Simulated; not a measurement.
# Magnetic state of FeGe from several starts

A self-consistent run ends on one state, which hangs on the start. Several orders of FeGe are therefore started and their energies compared.

Main program and level: unnamed code; PBEsol; plane-wave spin-polarised DFT, collinear, default PAW files, self-consistent single point.

## Step 1: Set-up

Symmetry: P6/mmm, No. 191, hexagonal system. Conventional cell: a = 4.998 Å, b = 4.998 Å, c = 4.116 Å, α = 90.00°, β = 90.00°, γ = 120.00°. Nearest to Fe lie 4 Fe at 2.50 Å and 6 Ge at 2.50 to 2.51 Å. Ge has 6 Fe at 2.50 Å nearest. Ge has 6 Fe at 2.51 Å nearest. Farther neighbours are not listed.

Coordinates:

```cif
data_structure
_symmetry_space_group_name_H-M 'P6/mmm'
_symmetry_Int_Tables_number 191
_cell_length_a 4.9976
_cell_length_b 4.9976
_cell_length_c 4.1158
_cell_angle_alpha 90.000
_cell_angle_beta 90.000
_cell_angle_gamma 120.000
_cell_volume 89.02
loop_
_atom_site_label
_atom_site_type_symbol
_atom_site_symmetry_multiplicity
_atom_site_Wyckoff_symbol
_atom_site_fract_x
_atom_site_fract_y
_atom_site_fract_z
_atom_site_occupancy
Fe1 Fe 3 f 0.50000 0.00000 0.00000 1
Ge1 Ge 1 a 0.00000 0.00000 0.00000 1
Ge2 Ge 2 d 0.33333 0.66667 0.50000 1
```

This is not the lowest state: the start «antiferro q=(0,0,1/2) +−+−−+» had converged 6.0 meV an atom lower before its run was cut in a later stage, so the results are those of an excited state.

## Step 2: Run 1 (ferro +++)

The density is converged from the given moments; the state reached depends on that start.

All moments start parallel, the simplest order.

Input file input.yaml:

```yaml
crystal:
  lattice:
    - [4.9976023358, 0.0, 0.0]
    - [-2.4988011679, 4.3280505808, 0.0]
    - [0.0, 0.0, 4.11576135]
  atoms:
    - { symbol: Fe, position: [0.5, 0.0, 0.0], spin: 2.8 }
    - { symbol: Fe, position: [0.5, 0.5, 0.0], spin: 2.8 }
    - { symbol: Fe, position: [0.0, 0.5, 0.0], spin: 2.8 }
    - { symbol: Ge, position: [0.0, 0.0, 0.0] }
    - { symbol: Ge, position: [0.33333333, 0.66666667, 0.5] }
    - { symbol: Ge, position: [0.66666667, 0.33333333, 0.5] }
magnetization:
  spin_polarized: true
kpoints:
  mp_grid: { grid: [8, 8, 8] }
hamiltonian:
  xc: pbesol
scf:
  occupations: { method: fermi_dirac, width: 0.15 }
  lower_state_search: "off"
checkpoint:
  write: ground.run
  compress: false
  write_wavefunctions: false
  write_every: 100000
```

Run with:

```bash
> dft run input.yaml --threads 4 --pin off --max-ram 8192MiB --backend cpu --events-out ev --progress --plain --runs-dir out
```

Numbers of over 12 decimals in the logs are rounded to 6 here.

What it wrote:

```text
band count auto-derived: 61 (N_el = 90.0; filled up to band 45; 60 by the electrons, moments and atoms)
Engine: dft, aarch64-unknown-linux-gnu
Pseudopotentials: kind: paw
Pseudopotential: Fe, paw, valence charge 16, recommended cutoff 420 eV (normal), Fe.paw
Pseudopotential: Ge, paw, valence charge 14, recommended cutoff 420 eV (normal), Ge.paw
Functional definition: PBEsol
  exchange = pbesol_x
  correlation = pbesol_c
Crystal: 6 atoms, lattice volume = 89.023 Å³
Basis set: ecut = 420 eV, 1699 PW (Γ)
Bands: 61, of which v1, the nominal top of the filled ones, is band 45 counted from 1 (44 counted from 0)
Symmetry: 24 space group operations
Space group: P6/mmm (ITA 191), of the structure as read, at distance tolerance 4.5e-5 Å
Magnetic group: BNS 191.233 (UNI 1463), of the structure as read, at distance tolerance 4.5e-5 Å
k-points: 50 of 512
Non-local potential: Fe, projectors of the file, l = 0: 3, l = 1: 2, l = 2: 3, l = 3: 1
Non-local potential: Ge, projectors of the file, l = 0: 2, l = 1: 2, l = 2: 3, l = 3: 1
PAW form: soft (Blöchl's): semilocal exchange-correlation on the pseudo side does not see the compensation charge
PAW frozen core: Fe, regenerated for the run's functional, and the local potential with it (the file was generated under x = pbe(κ = 0.804, μ = 0.219515), c = pbe(β = 0.066725))
PAW frozen core: Ge, regenerated for the run's functional, and the local potential with it (the file was generated under x = pbe(κ = 0.804, μ = 0.219515), c = pbe(β = 0.066725))
PAW one-centre angular grid: Fe, 590 points (default); XC on 64 Gauss nodes
PAW one-centre angular grid: Ge, 590 points (default); XC on 64 Gauss nodes
Initial density: superposition of atomic densities (chi_scale 0.1, normalization cell)
Starting moments: Σ|m| = 8.4 μB on 3 of 6 sites
Initial wavefunctions: pseudopotential atomic-orbital guess
Functional: x = pbesol(κ = 0.804, μ = 0.123457), c = pbesol(β = 0.046)
SCF iter   1: F=—  HF=-26110.312666 eV  |F-HF|=—  |Δ(HF+E_count)|=         —  Δρ=9.50e-2 (↑3.74e-2 ↓9.50e-2)  dr2=1.46e1  dr2_m=2.80e0  M=4.963 μB ∫|m|=5.653 μB  β_m=0.30  ethr=3.10e-3  ⟨swp⟩=5.8  Hψ=21372  notcnv=0  defer=11
preconditioner: auto → Kerker (q_TF=auto, 2.733 Å⁻¹)  [metal: Δε(μ)=0.010 eV  Ē_g=17.640 eV  σ=0.150 eV  W_gap=0.02  n_scr=26 (ndim 8)  ℏωp=32.0 eV  f_vac=0.002  D(μ)=4.80/eV (n_scr^D=46)]
spin=Collinear: Kerker preconditioning applied to the charge; magnetization (m = ρ↑ − ρ↓) channel mixes plain (no charge-response kernel on spin).
SCF iter   2: F=—  HF=-26109.110817 eV  |F-HF|=—  |Δ(HF+E_count)|=    1.20e0  Δρ=5.63e-2 (↑5.63e-2 ↓3.80e-2)  dr2=3.85e0  dr2_m=1.32e0  M=5.074 μB ∫|m|=5.832 μB  β_m=0.30  ethr=3.10e-3  ⟨swp⟩=2.2  Hψ=9443  notcnv=0  defer=381
SCF iter   3: F=—  HF=-26108.704993 eV  |F-HF|=—  |Δ(HF+E_count)|=   4.06e-1  Δρ=3.71e-2 (↑3.71e-2 ↓3.47e-2)  dr2=2.61e0  dr2_m=8.25e-1  M=4.896 μB ∫|m|=5.691 μB  β_m=0.30  ethr=3.10e-3  ⟨swp⟩=2.0  Hψ=7690  notcnv=0  defer=323
SCF iter   4: F=—  HF=-26108.084702 eV  |F-HF|=—  |Δ(HF+E_count)|=   6.20e-1  Δρ=2.15e-2 (↑2.15e-2 ↓1.42e-2)  dr2=2.63e-1  dr2_m=2.27e-1  M=5.168 μB ∫|m|=5.886 μB  β_m=0.30  ethr=2.90e-3  ⟨swp⟩=2.5  Hψ=8962  notcnv=0  defer=321
SCF iter   5: F=—  HF=-26108.090936 eV  |F-HF|=—  |Δ(HF+E_count)|=   6.23e-3  Δρ=1.88e-2 (↑1.49e-2 ↓1.88e-2)  dr2=1.08e-1  dr2_m=2.22e-1  M=4.932 μB ∫|m|=5.704 μB  β_m=0.30  ethr=2.93e-4  ⟨swp⟩=2.3  Hψ=7727  notcnv=0  defer=257
SCF iter   6: F=—  HF=-26108.107600 eV  |F-HF|=—  |Δ(HF+E_count)|=   1.67e-2  Δρ=1.36e-2 (↑1.36e-2 ↓1.23e-2)  dr2=2.25e-2  dr2_m=1.34e-1  M=4.910 μB ∫|m|=5.660 μB  β_m=0.30  ethr=1.20e-4  ⟨swp⟩=2.0  Hψ=10475  notcnv=0  defer=257
SCF iter   7: F=—  HF=-26108.119903 eV  |F-HF|=—  |Δ(HF+E_count)|=   1.23e-2  Δρ=1.40e-2 (↑1.08e-2 ↓1.40e-2)  dr2=2.11e-2  dr2_m=1.23e-1  M=4.765 μB ∫|m|=5.535 μB  β_m=0.30  ethr=2.50e-5  ⟨swp⟩=2.0  Hψ=9170  notcnv=0  defer=257
SCF iter   8: F=—  HF=-26108.131916 eV  |F-HF|=—  |Δ(HF+E_count)|=   1.20e-2  Δρ=1.13e-2 (↑1.01e-2 ↓1.13e-2)  dr2=5.06e-3  dr2_m=9.20e-2  M=4.696 μB ∫|m|=5.463 μB  β_m=0.30  ethr=2.35e-5  ⟨swp⟩=2.0  Hψ=7493  notcnv=0  defer=256
SCF iter   9: F=—  HF=-26108.140567 eV  |F-HF|=—  |Δ(HF+E_count)|=   8.65e-3  Δρ=9.45e-3 (↑9.45e-3 ↓9.05e-3)  dr2=2.43e-4  dr2_m=6.98e-2  M=4.634 μB ∫|m|=5.397 μB  β_m=0.30  ethr=5.62e-6  ⟨swp⟩=2.2  Hψ=9407  notcnv=0  defer=257
SCF iter  10: F=—  HF=-26108.148012 eV  |F-HF|=—  |Δ(HF+E_count)|=   7.45e-3  Δρ=8.54e-3 (↑8.54e-3 ↓7.78e-3)  dr2=3.52e-4  dr2_m=5.43e-2  M=4.577 μB ∫|m|=5.334 μB  β_m=0.30  ethr=2.70e-7  ⟨swp⟩=2.0  Hψ=10532  notcnv=0  defer=257
[...]
spin-set hold released at iteration 12 (site moments contracting): the magnetisation degrees of freedom join the quasi-Newton model from the next iteration; the mixer history was flushed
[...]
SCF iter  18: F=—  HF=-26108.171731 eV  |F-HF|=—  |Δ(HF+E_count)|=   7.98e-7  Δρ=4.10e-5 (↑2.79e-5 ↓4.10e-5)  dr2=5.70e-6  dr2_m=8.41e-8  M=4.157 μB ∫|m|=4.825 μB  β_m=0.85  ethr=2.25e-8  ⟨swp⟩=2.0  Hψ=9085  notcnv=0  defer=252
SCF iter  19: F=—  HF=-26108.171730 eV  |F-HF|=—  |Δ(HF+E_count)|=   7.52e-7  Δρ=3.09e-5 (↑3.09e-5 ↓1.58e-5)  dr2=2.49e-6  dr2_m=1.40e-7  M=4.156 μB ∫|m|=4.825 μB  β_m=0.92  ethr=6.34e-9  ⟨swp⟩=2.0  Hψ=8994  notcnv=0  defer=252
SCF iter  20: F=—  HF=-26108.171731 eV  |F-HF|=—  |Δ(HF+E_count)|=   1.01e-7  Δρ=1.96e-5 (↑1.54e-5 ↓1.96e-5)  dr2=1.17e-6  dr2_m=8.16e-9  M=4.157 μB ∫|m|=4.826 μB  β_m=0.82  ethr=2.77e-9  ⟨swp⟩=2.0  Hψ=8188  notcnv=0  defer=252
iter 21 met the thresholds in force, and the SCF goes on: an eigenvalue changes by 0.67 meV, over its tolerance of 0.50 meV (output.eigenvalues, Limitations)
SCF iter  21: F=-26108.171730 eV  HF=-26108.171730 eV  |F-HF|=2.83e-8  |Δ(HF+E_count)|=   1.73e-7  Δρ=4.03e-6 (↑3.53e-6 ↓4.03e-6)  dr2=4.52e-8  dr2_m=7.94e-10  M=4.157 μB ∫|m|=4.826 μB  β_m=0.83  ethr=1.11e-10  ⟨swp⟩=1.8  Hψ=15345  notcnv=0
iter 22 met the thresholds in force, and the SCF goes on: an eigenvalue changes by 0.69 meV, over its tolerance of 0.50 meV (output.eigenvalues, Limitations)
SCF iter  22: F=-26108.171730 eV  HF=-26108.171730 eV  |F-HF|=3.74e-8  |Δ(HF+E_count)|=   9.14e-9  Δρ=3.78e-6 (↑3.49e-6 ↓3.78e-6)  dr2=4.43e-8  dr2_m=2.16e-10  M=4.157 μB ∫|m|=4.826 μB  β_m=1.00  ethr=5.02e-11  ⟨swp⟩=1.0  Hψ=15981  notcnv=0
Mixer restart at iter 22: flushing history
SCF iter  23: F=-26108.171728 eV  HF=-26108.171731 eV  |F-HF|=2.40e-6  |Δ(HF+E_count)|=   2.68e-7  Δρ=2.98e-5 (↑2.13e-5 ↓2.98e-5)  dr2=2.47e-6  dr2_m=1.88e-8  M=4.157 μB ∫|m|=4.826 μB  β_m=1.00  ethr=4.92e-11  ⟨swp⟩=2.8  Hψ=11064  notcnv=0  defer=254  κ⁻¹=1.0e0(r=1)
SCF iter  24: F=-26108.171730 eV  HF=-26108.171730 eV  |F-HF|=1.42e-10  |Δ(HF+E_count)|=   2.71e-7  Δρ=3.49e-7 (↑3.49e-7 ↓1.72e-7)  dr2=3.45e-10  dr2_m=1.42e-11  M=4.157 μB ∫|m|=4.826 μB  ethr=4.92e-11  ⟨swp⟩=1.0  Hψ=17371  notcnv=0
SCF 1 converged in 24 iterations: F = -26108.171730 eV  dr2 = 3.45e-10
  greatest PAW one-centre occupation: 1.002 electrons in one spin orbital (limit 2), on the Fe atom at site 2 (counted from 0), in its partial waves of l = 1
SCF converged after 24 iterations
an eigenvalue changed by more than its tolerance at an iteration that met the thresholds in force, so the SCF went on 2 times, its first undamped step at iteration 22: the last check found none over its tolerance
Magnetization: 4.1574 μB (47.0787 up, 42.9213 down)
Absolute magnetization: 4.8284 μB (∫|ρ↑−ρ↓|, with the PAW one-centre terms)
Spin contamination: 0.1260 ħ² per cell (⟨S²⟩ above its minimum at these occupations)
Per-site moments (μB) at R_I (Å): [(1.471913, 1.030755), (1.471913, 1.030755), (1.471913, 1.030755), (-0.068614, 1.030755), (-0.046376, 1.036698), (-0.046376, 1.036698)]
Free energy (F): -26108.171730 eV
Harris-Foulkes:  -26108.171730 eV  (|F-HF|=1.42e-10)
Internal energy: -26107.788568 eV  (E = F + TS)
E sigma→0 (E₀):  -26107.980149 eV
Entropy (-TS):   -0.383163 eV (-63.860 meV/atom)
Fermi energy:    14.141393 eV
--- Per-component energies (eV) ---
  E_band       = -1075.474438
  E_kinetic    = 1394.337831
  E_local      = -14369.398177  (includes V_loc(G=0)·N_el)
  E_nonlocal   = 1917.019587
  E_hartree    = 6232.633309
  E_xc         = -578.131543
  E_vxc        = -651.103570  (∫ρ·V_xc dr)
  E_paw        = -9941.739225  (= ΣΔE_a)
  E_vpaw       = -1831.601590  (= ΣTr[D̂ρ^β])
  E_aug_tail   = 0.003394  (compensation charges beyond the density's cutoff)
  E_ewald      = -10765.805157
  E_core_change = 3.291414  (= ΣΔE_core)
  E_smearing   = -0.383163  (= −TS)
  E_closure    = -0.000000  (closes the sum)
  Σ components = -26108.171730   (vs F -26108.171730, Δ=0.00e0)
```

Run time: 21 s. Hardware: 4 threads of Arm Neoverse V1, shared host; peak memory 0.69 GiB.

Site moment by atom:

```csv
atom,site moment (μB)
Fe1,1.47
Fe2,1.47
Fe3,1.47
Ge4,-0.07
Ge5,-0.05
Ge6,-0.05
```

The run ends ferromagnetic, with moments up to 1.47 μB.

## Step 3: Run 2 (ferri ++−)

Now an order with opposed moments, at the same cutoff and smearing.

Edit input.yaml of step 2 so:

```diff
@@ -8,3 +8,3 @@
     - { symbol: Fe, position: [0.5, 0.5, 0.0], spin: 2.8 }
-    - { symbol: Fe, position: [0.0, 0.5, 0.0], spin: 2.8 }
+    - { symbol: Fe, position: [0.0, 0.5, 0.0], spin: -2.8 }
     - { symbol: Ge, position: [0.0, 0.0, 0.0] }
```

What it wrote:

```text
[...]
Crystal: 6 atoms, lattice volume = 89.023 Å³
Basis set: ecut = 420 eV, 1699 PW (Γ)
Bands: 61, of which v1, the nominal top of the filled ones, is band 45 counted from 1 (44 counted from 0)
Symmetry: 8 space group operations
[...]
k-points: 105 of 512
[...]
Starting moments: Σ|m| = 8.4 μB on 3 of 6 sites
[...]
SCF iter   1: F=—  HF=-26110.041808 eV  |F-HF|=—  |Δ(HF+E_count)|=         —  Δρ=8.14e-2 (↑8.05e-2 ↓8.14e-2)  dr2=1.60e1  dr2_m=3.69e0  M=1.806 μB ∫|m|=5.332 μB  β_m=0.30  ethr=3.10e-3  ⟨swp⟩=5.4  Hψ=44353  notcnv=0  defer=219
[...]
SCF iter  60: F=—  HF=-26107.830636 eV  |F-HF|=—  |Δ(HF+E_count)|=   4.92e-4  Δρ=1.40e-3 (↑7.98e-4 ↓1.40e-3)  dr2=3.28e-4  dr2_m=9.39e-4  M=0.770 μB ∫|m|=3.960 μB  ethr=1.60e-7  ⟨swp⟩=1.0  Hψ=34826  notcnv=0
[...]
iteration 60: the SCF's residuals had fallen too slowly under its mixing. It goes on by minimising its free energy, and can end on another state than longer mixing would; under `scf.algorithm: density_mixing` no SCF does so, but by `scf.convergence.dm_fallback`
SCF iter  61: F=—  HF=-26108.556183 eV  |F-HF|=—  |Δ(HF+E_count)|=   7.26e-1  Δρ=5.56e-2 (↑4.39e-2 ↓5.56e-2)  dr2=9.99e0  dr2_m=5.13e-2  M=3.762 μB ∫|m|=4.346 μB  ethr=1.60e-7  ⟨swp⟩=6.0  Hψ=93061  notcnv=0
[...]
SCF iter  66: F=-26108.171730 eV  HF=-26108.171730 eV  |F-HF|=7.50e-9  |Δ(HF+E_count)|=  1.42e-10  Δρ=2.28e-6 (↑2.28e-6 ↓1.37e-6)  dr2=5.86e-9  dr2_m=5.93e-10  M=4.157 μB ∫|m|=4.826 μB  ethr=6.55e-12  ⟨swp⟩=1.1  Hψ=40332  notcnv=0
SCF 1 converged in 66 iterations: F = -26108.171730 eV  dr2 = 5.86e-9
[...]
SCF converged after 66 iterations
Magnetization: 4.1574 μB (47.0787 up, 42.9213 down)
Absolute magnetization: 4.8284 μB (∫|ρ↑−ρ↓|, with the PAW one-centre terms)
[...]
Per-site moments (μB) at R_I (Å): [(1.471897, 1.030755), (1.471897, 1.030755), (1.471936, 1.030755), (-0.068614, 1.030755), (-0.046375, 1.036698), (-0.046375, 1.036698)]
Free energy (F): -26108.171730 eV
[...]
Internal energy: -26107.788570 eV  (E = F + TS)
E sigma→0 (E₀):  -26107.980150 eV
Entropy (-TS):   -0.383161 eV (-63.860 meV/atom)
Fermi energy:    14.141414 eV
[...]
--- Band table (eV; the first three rows and the last of 210) ---
  k-point 0 ↑: bands = [... 41 lower, 12.7399, 12.7399, 12.9504, 12.9849, 12.9849, 13.9514, 14.3952, 15.4023, ... 12 higher]
  k-point 1 ↑: bands = [... 41 lower, 12.7403, 12.7404, 12.9448, 12.9741, 12.9741, 14.0170, 14.3952, 15.1249, ... 12 higher]
  k-point 2 ↑: bands = [... 41 lower, 12.7402, 12.7402, 12.9315, 12.9488, 12.9488, 14.0325, 14.3563, 14.3563, ... 12 higher]
  k-point 104 ↓: bands = [... 41 lower, 13.2537, 13.6289, 13.7718, 14.2080, 14.4308, 14.5512, 14.5756, 15.1219, ... 12 higher]
```

It took 4.4 min on 4 threads; peak memory 3.4 GiB; 17 min of CPU time.

Site moment by atom:

```csv
atom,site moment (μB)
Fe1,1.47
Fe2,1.47
Fe3,1.47
Ge4,-0.07
Ge5,-0.05
Ge6,-0.05
```

The run ends ferromagnetic, with moments up to 1.47 μB; some typed moments turned over.

(Part 1 of 2 ends here.)

[Logs and program files are shortened in this print: banners, set-up blocks, solver, clock and traceback lines can be left out without a mark of their own.]

[Logs are printed without paths, hosts, clocks, repeated set-up lines and the standing remarks that a program may print on its own settings, such as how far it seeks lower states.]

[Hosts, paths, dates, database ids (printed as entryN), source tags and the programs' standing remarks are cut or masked in the printed files.]

[Where a cell is said to come from a database of computed structures, the database is the Materials Project.]
